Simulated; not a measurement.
# Polarisability and absorbance of two-dimensional MgVCl2O, part 2 of 2

Wanted: the polarisability per area and the absorbance of a MgVCl2O sheet.

DFT, PBE+U, plane-wave PAW, default files, scalar-relativistic, independent-particle optical response without local fields.

So far: Set-up; Relaxation.

### 3. Ground state and bands

First the ground state: is it a metal or has it a gap?

This step: DFT, PBE+U, plane-wave PAW, default files, scalar-relativistic, ground state.

Input file input.yaml:

```yaml
crystal:
  lattice:
    - [4.3070520118, 0.0, 0.0]
    - [0.0, 3.9216763561, 0.0]
    - [0.0, 0.0, 30.3770163883]
  atoms:
    - { symbol: V, position: [0.4994709881, 0.0, 0.316950042], spin: 2.0 }
    - { symbol: Cl, position: [0.4993469884, 0.5, 0.3709096889] }
    - { symbol: Cl, position: [0.4996107974, 0.5, 0.2627728217] }
    - { symbol: Mg, position: [-0.0006144992, 0.5, 0.3165195687] }
    - { symbol: O, position: [-0.0004537846, 0.0, 0.3167452747] }
  periodic: [true, true, false]
magnetization:
  spin_polarized: true
kpoints:
  mp_grid: { grid: [6, 7, 1] }
  band_path:
    path:
      - [0.0, 0.0, 0.0]
      - [-0.5, 0.0, 0.0]
      - [-0.5, -0.5, 0.0]
      - [0.0, -0.5, 0.0]
      - [0.0, 0.0, 0.0]
      - [-0.5, -0.5, 0.0]
    npoints: 12
scf:
  occupations: { method: fermi_dirac, width: 0.05 }
  n_extra_bands: 9
hamiltonian:
  xc: pbe
  pseudopotentials: { kind: paw }
  hubbard: [{ species: V, l: d, u_eff: 3.25 }]
output:
  forces: true
  stress: true
  populations: true
  write_bands: true
```

The run is started by

```sh
$ dft run input.yaml --threads 4 --pin off --max-ram 8192MiB --backend cpu --events-out ev --progress --plain --runs-dir out
```

Numbers of over 12 decimals in the logs are rounded to 6 here.

The program printed:

```text
[...]
Crystal: 5 atoms, lattice volume = 513.094 Å³
Basis set: ecut = 420 eV, 10055 PW (Γ), exchange–correlation on 60×54×432 points (8 copies of the dense FFT grid, shifted against one another)
Bands: 31, of which v1, the nominal top of the filled ones, is band 22 counted from 1 (21 counted from 0)
Symmetry: 2 space group operations
[...]
k-points: 16 of 42 (time reversal used)
[...]
Starting moments: Σ|m| = 2 μB on 1 of 5 sites
[...]
SCF iter   1: F=—  HF=-7567.452624 eV  |F-HF|=—  |Δ(HF+E_count)|=         —  Δρ=2.53e-2 (↑2.53e-2 ↓2.09e-2)  dr2=9.69e0  dr2_m=6.89e-1  M=3.000 μB ∫|m|=3.165 μB  β_m=1.00  ethr=3.10e-3  ⟨swp⟩=16.8  Hψ=7954  notcnv=0  defer=11
[...]
SCF iter  15: F=-7566.897686 eV  HF=-7566.897686 eV  |F-HF|=4.05e-9  |Δ(HF+E_count)|=   3.58e-8  Δρ=9.96e-7 (↑9.96e-7 ↓5.80e-7)  dr2=1.17e-9  dr2_m=2.51e-9  M=3.000 μB ∫|m|=3.123 μB  ethr=1.78e-10  ⟨swp⟩=4.8  Hψ=3656  notcnv=0
SCF 1 converged in 15 iterations: F = -7566.897686 eV  dr2 = 1.17e-9
[...]
NSCF: frozen V_eff on 61 k-points
SCF converged after 15 iterations
Magnetization: 3.0000 μB (23.0000 up, 20.0000 down)
Absolute magnetization: 3.1226 μB (∫|ρ↑−ρ↓|, with the PAW one-centre terms)
[...]
Per-site moments (μB) at R_I (Å): [(2.242912, 0.888200), (-0.00300097, 1.054230), (-0.00320982, 1.055980), (0.0021609, 0.808851), (0.032238, 0.808851)]
Free energy (F): -7566.897686 eV
[...]
Internal energy: -7566.897686 eV  (E = F + TS)
E sigma→0 (E₀):  -7566.897686 eV
Fermi energy:    -3.858870 eV
[...]
--- Forces (eV/Å), atoms counted from 1 ---
  atom   1  V      0.00058464     0.00000000     0.00138010
  atom   2  Cl     0.00099658     0.00000000    -0.01065965
  atom   3  Cl    -0.00051517     0.00000000     0.00369631
  atom   4  Mg     0.00200078     0.00000000     0.01081272
  atom   5  O     -0.00306110     0.00000000    -0.00522912
  max |Σ_I F_I| component: 5.73e-6 eV/Å
--- 2D stress c σ (N/m, compression-positive) ---
        0.012925       0.000000       0.000000
        0.000000       0.032042       0.000000
        0.000000       0.000000       0.000000
  P = ½ c Tr σ = 0.0225 N/m
--- Band table (eV; the first three rows and the last of 32) ---
  k-point 0 ↑: bands = [... 18 lower, -7.7025, -7.5330, -7.1886, -6.6945, -6.2890, -2.5298, -2.3641, -2.2555, ... 5 higher]
  k-point 1 ↑: bands = [... 18 lower, -7.9217, -7.4134, -6.9748, -6.6121, -6.3870, -2.4332, -2.3915, -2.0866, ... 5 higher]
  k-point 2 ↑: bands = [... 18 lower, -8.2187, -7.2334, -6.6878, -6.6574, -6.6295, -2.5359, -2.2922, -1.2856, ... 5 higher]
  k-point 15 ↓: bands = [... 18 lower, -8.1537, -7.6164, -1.1494, -1.0878, -0.9457, -0.2299, 0.0846, 0.2650, ... 5 higher]
  the weakly bound empty levels are not read free of the cell's end (hubbard_term)
Occupation matrices written to <dir>
--- Löwdin populations: 5 sites ---
  site symbol       q [e]    m [muB]
     0      V     12.0553     2.9489
     1     Cl      7.4955    -0.0115
     2     Cl      7.4975    -0.0116
     3     Mg      8.4360     0.0014
     4      O      7.2297     0.0357
  spilling = 0.006653 (of n_electrons = 43.000000)
```

Wall time 27 s (4 threads of Intel Xeon Platinum 8488C (Sapphire Rapids), shared host); peak memory 1.8 GiB.

The column dr2 measures how far the density is from self-consistency, as an energy; F and HF (Harris–Foulkes) agree once it is small.

This step gave:

| Quantity | Value |
| --- | --- |
| free energy | -7566.8977 eV |
| Fermi energy | -3.859 eV |
| gap by band count | 2.616 eV |
| magnetization | 3 μB |
| absolute magnetization | 3.123 μB |
| site moments | 2.243, -0.003001, -0.003210, 0.002161, 0.03224 μB |
| electrons | 43 |
| symmetry operations | 2 |
| gap on the k-mesh | 2.616 eV |
| gap on the path | 2.615 eV |

There is a gap, 2.62 eV on the path, so no carriers' term is needed. The cell is left with forces up to 0.01 eV/Å after its relaxation.

Both spins together. The electronic bands at the labelled points (eV, zero at the Fermi level; v1 is the highest filled band, c1 the lowest empty one):

```csv
point,v4,v3,v2,v1,c1,c2,c3,c4
Γ,-3.57,-3.33,-2.84,-2.43,1.33,1.50,1.50,1.60
halfway,-3.26,-2.81,-2.45,-1.88,1.61,1.80,2.21,2.45
X,-3.11,-2.79,-1.83,-1.29,1.62,2.05,2.30,2.85
halfway,-3.41,-2.79,-1.90,-1.30,1.36,2.43,2.62,2.77
S,-3.80,-3.01,-1.92,-1.30,1.46,2.45,2.68,2.80
halfway,-3.49,-3.02,-2.37,-1.89,1.45,2.12,2.48,2.63
Y,-3.19,-3.04,-3.04,-2.63,1.44,1.61,2.18,2.55
halfway,-3.33,-2.89,-2.76,-2.70,1.32,1.55,2.24,2.32
Γ,-3.57,-3.33,-2.84,-2.43,1.33,1.50,1.50,1.60
halfway,-3.33,-2.82,-2.43,-1.89,1.34,2.12,2.53,2.58
S,-3.80,-3.01,-1.92,-1.30,1.46,2.45,2.68,2.80
```

### 4. Spectrum

With the density converged, the vertical transitions are summed over the zone.

This step: DFT, PBE+U, plane-wave PAW, default files, scalar-relativistic, independent-particle optical response without local fields.

input.yaml, the sections that differ from step 3:

```yaml
kpoints:
  mp_grid: { grid: [6, 7, 1] }
scf:
  occupations: { method: gaussian, width: 0.02 }
output:
  optics:
    e_range: [0, 15]
    de: 0.05
    sigma: 0.1
    nscf_kmesh: { grid: [10, 10, 1] }
    bands: { spectra_wanted_up_to: 15 }
# crystal, magnetization, hamiltonian: as in step 3
```

The program printed:

```text
[...]
Crystal: 5 atoms, lattice volume = 513.094 Å³
Basis set: ecut = 420 eV, 10055 PW (Γ)
Bands: 28, of which v1, the nominal top of the filled ones, is band 22 counted from 1 (21 counted from 0)
Symmetry: 2 space group operations
[...]
k-points: 16 of 42 (time reversal used)
[...]
Starting moments: Σ|m| = 2 μB on 1 of 5 sites
[...]
SCF iter   1: F=—  HF=-7567.450498 eV  |F-HF|=—  |Δ(HF+E_count)|=         —  Δρ=2.54e-2 (↑2.54e-2 ↓2.09e-2)  dr2=9.69e0  dr2_m=6.97e-1  M=3.000 μB ∫|m|=3.168 μB  β_m=1.00  ethr=3.10e-3  ⟨swp⟩=17.9  Hψ=6784  notcnv=0
[...]
SCF iter  19: F=-7566.898487 eV  HF=-7566.898487 eV  |F-HF|=2.27e-11  |Δ(HF+E_count)|=  2.09e-11  Δρ=2.99e-8 (↑2.99e-8 ↓1.11e-8)  dr2=5.81e-12  dr2_m=6.38e-13  M=3.000 μB ∫|m|=3.123 μB  ethr=1.00e-12  ⟨swp⟩=2.8  Hψ=2500  notcnv=0
SCF 1 converged in 19 iterations: F = -7566.898487 eV  dr2 = 5.81e-12
[...]
output.optics: what the bands over the 111 summed would add to eps1, eps2 and the energy-loss function is held between a lower and an upper bound (7 Lanczos steps). eps1, eps2 and their loss function (loss_summed_bands) are given on every row as the summed bands alone make them. Along an axis, on a row where the two bounds hold the loss function to about 1 % of the greater of itself and 0.5 % of |1/eps|, its cell (loss_completed) is given, with the completed eps1 and eps2 that it is formed of (a cell that is left empty reads nan in the table and null in the record). The two bounds hold it so along every axis on all 301 rows up to 15.000 eV. [rest of the remark cut]
SCF converged after 19 iterations
Magnetization: 3.0000 μB (23.0000 up, 20.0000 down)
Absolute magnetization: 3.1227 μB (∫|ρ↑−ρ↓|, with the PAW one-centre terms)
[...]
Per-site moments (μB) at R_I (Å): [(2.242946, 0.888200), (-0.0030036, 1.054230), (-0.00321243, 1.055980), (0.00216117, 0.808851), (0.032241, 0.808851)]
Free energy (F): -7566.898487 eV
[...]
Internal energy: -7566.898487 eV  (E = F + TS)
E sigma→0 (E₀):  -7566.898487 eV
Fermi energy:    -3.843909 eV
[...]
--- Band table (eV; the first three rows and the last of 32) ---
  k-point 0 ↑: bands = [... 18 lower, -7.7024, -7.5328, -7.1887, -6.6946, -6.2891, -2.5292, -2.3635, -2.2556, ... 2 higher]
  k-point 1 ↑: bands = [... 18 lower, -7.9217, -7.4132, -6.9749, -6.6122, -6.3871, -2.4333, -2.3905, -2.0864, ... 2 higher]
  k-point 2 ↑: bands = [... 18 lower, -8.2187, -7.2332, -6.6879, -6.6575, -6.6296, -2.5360, -2.2911, -1.2854, ... 2 higher]
  k-point 15 ↓: bands = [... 18 lower, -8.1536, -7.6161, -1.1492, -1.0878, -0.9456, -0.2299, 0.0850, 0.2650, ... 2 higher]
  the weakly bound empty levels are not read free of the cell's end (hubbard_term)
Occupation matrices written to <dir>
```

Elapsed: 3.7 min, on 4 threads; peak memory 3.6 GiB.

This step gave:

* magnetization: 3.000 μB
* site moments: 2.243, -0.003004, -0.003212, 0.002161, 0.03224 μB
* static polarisability along x: 1.161 Å
* onset (0.5 % absorbance, or the direct gap if higher): 4.530 eV
* strongest absorbance peak: 8.821 eV
* peak absorbance: 12.74 %
* least direct gap on the mesh: 2.661 eV
* bands summed: 111
* spectra valid up to: 21.12 eV
* program's estimate of the k-sum error in Im epsilon: 0.07 %
* electrons in the f-sum: 22.86

The absorbance of the free sheet has structure finer than the step of the table below, so its rows give means over 0.5 eV, whole bins alone (the curve runs from 0 to 15 eV). Peaks (eV: height): E ∥ x 6.95: 10.1, 8.80: 12.7, 9.85: 10.1, 11.35: 12.6, 13.70: 11.4; E ∥ y 6.20: 9.46, 7.40: 14.6, 8.40: 15.0, 11.20: 11.8, 13.85: 10.5.

Table of absorbance of the free sheet by photon energy; means over each step:

```csv
photon energy (eV),E ∥ x (%),E ∥ y (%)
2.0,0,0
2.5,0.00878,0.00151
3.0,0.0192,0.0265
3.5,0.00266,0.0460
4.0,0.00966,0.0956
4.5,0.354,0.867
5.0,0.443,1.36
5.5,3.23,0.743
6.0,5.35,5.24
6.5,7.30,4.99
7.0,8.41,7.43
7.5,5.38,11.8
8.0,6.16,8.97
8.5,8.14,13.2
9.0,12.0,8.86
9.5,8.94,7.77
10.0,9.08,7.03
10.5,9.03,7.96
11.0,10.5,10.7
11.5,11.6,10.9
12.0,9.07,9.68
12.5,8.82,9.48
13.0,10.2,8.74
13.5,10.7,8.69
14.0,9.94,9.36
14.5,8.45,6.50
```

The Im polarisability per area has structure finer than the step of the table below, so its rows give means over 0.5 eV, whole bins alone (the curve runs from 0 to 15 eV). Peaks (eV: height): E ∥ x 6.15: 1.85, 6.95: 2.54, 8.80: 2.60, 11.35: 2.00, 13.70: 1.48; E ∥ y 6.20: 2.66, 7.40: 3.67, 8.40: 3.34, 11.20: 1.88.

Im polarisability per area against photon energy; means over each step:

```csv
photon energy (eV),E ∥ x (Å),E ∥ y (Å)
2.0,0,0
2.5,0.00515,8.8e-4
3.0,0.0103,0.0137
3.5,0.00122,0.0206
4.0,0.00364,0.0369
4.5,0.123,0.305
5.0,0.137,0.434
5.5,0.953,0.214
6.0,1.48,1.46
6.5,1.91,1.29
7.0,2.08,1.81
7.5,1.19,2.84
8.0,1.29,1.94
8.5,1.64,2.84
9.0,2.40,1.71
9.5,1.63,1.40
10.0,1.58,1.19
10.5,1.49,1.30
11.0,1.67,1.72
11.5,1.80,1.68
12.0,1.31,1.41
12.5,1.22,1.32
13.0,1.38,1.16
13.5,1.39,1.11
14.0,1.25,1.16
14.5,1.01,0.756
```

Re polarisability per area against photon energy:

```csv
photon energy (eV),E ∥ x (Å),E ∥ y (Å)
0.0,1.16,1.19
0.5,1.17,1.19
1.0,1.18,1.21
1.5,1.20,1.23
2.0,1.23,1.26
2.5,1.29,1.32
3.0,1.33,1.39
3.5,1.43,1.48
4.0,1.58,1.66
4.5,1.80,1.72
5.0,2.13,1.76
5.5,2.36,2.08
6.0,2.38,3.03
6.5,2.16,1.42
7.0,0.391,2.65
7.5,0.941,0.328
8.0,1.10,1.17
8.5,1.27,-0.0431
9.0,0.648,-0.425
9.5,0.112,-0.0864
10.0,-0.0263,0.0220
10.5,0.120,0.397
11.0,0.214,0.250
11.5,-0.403,-0.330
12.0,-0.484,-0.418
12.5,-0.179,-0.517
13.0,-0.244,-0.461
13.5,-0.422,-0.513
14.0,-0.925,-0.845
14.5,-0.929,-0.816
15.0,-0.862,-0.763
```

### 5. What came out

```json
{"gap on the path": "2.62 eV", "static polarisability along x": "1.16 Å", "onset (0.5 % absorbance, or the direct gap if higher)": "4.53 eV", "strongest absorbance peak": "8.82 eV", "peak absorbance": "12.7 %"}
```

What this shows: At this level (PBE+U, independent particles) the MgVCl2O sheet has a static in-plane polarisability of 1.16 Å and absorbs 0.0 % of green light at normal incidence (E ∥ x). The absorbance passes 0.5 % only at 4.53 eV, 1.87 eV above the least direct gap: the lowest transitions are weak or forbidden for this polarisation, or few states take part. In the base run the highest peak of the absorbance is 12.7 % of normally incident light, at 8.82 eV (E ∥ x, up to 15 eV). Excitons and phonon-assisted transitions are missing, and so are local fields. In the base run ε includes the program's bounded estimate of what the bands above those summed add. The magnetic state comes from one start and need not be the lowest. In the base run the cell is 30.4 Å high, and the in-plane polarisability is (ε − 1) times that height over 4π; a run in another cell uses its own height.

[Logs are printed without paths, hosts, clocks, repeated set-up lines and the standing remarks that a program may print on its own settings, such as how far it seeks lower states.]

[Hosts, paths, dates, database ids (printed as entryN), source tags and the programs' standing remarks are cut or masked in the printed files.]
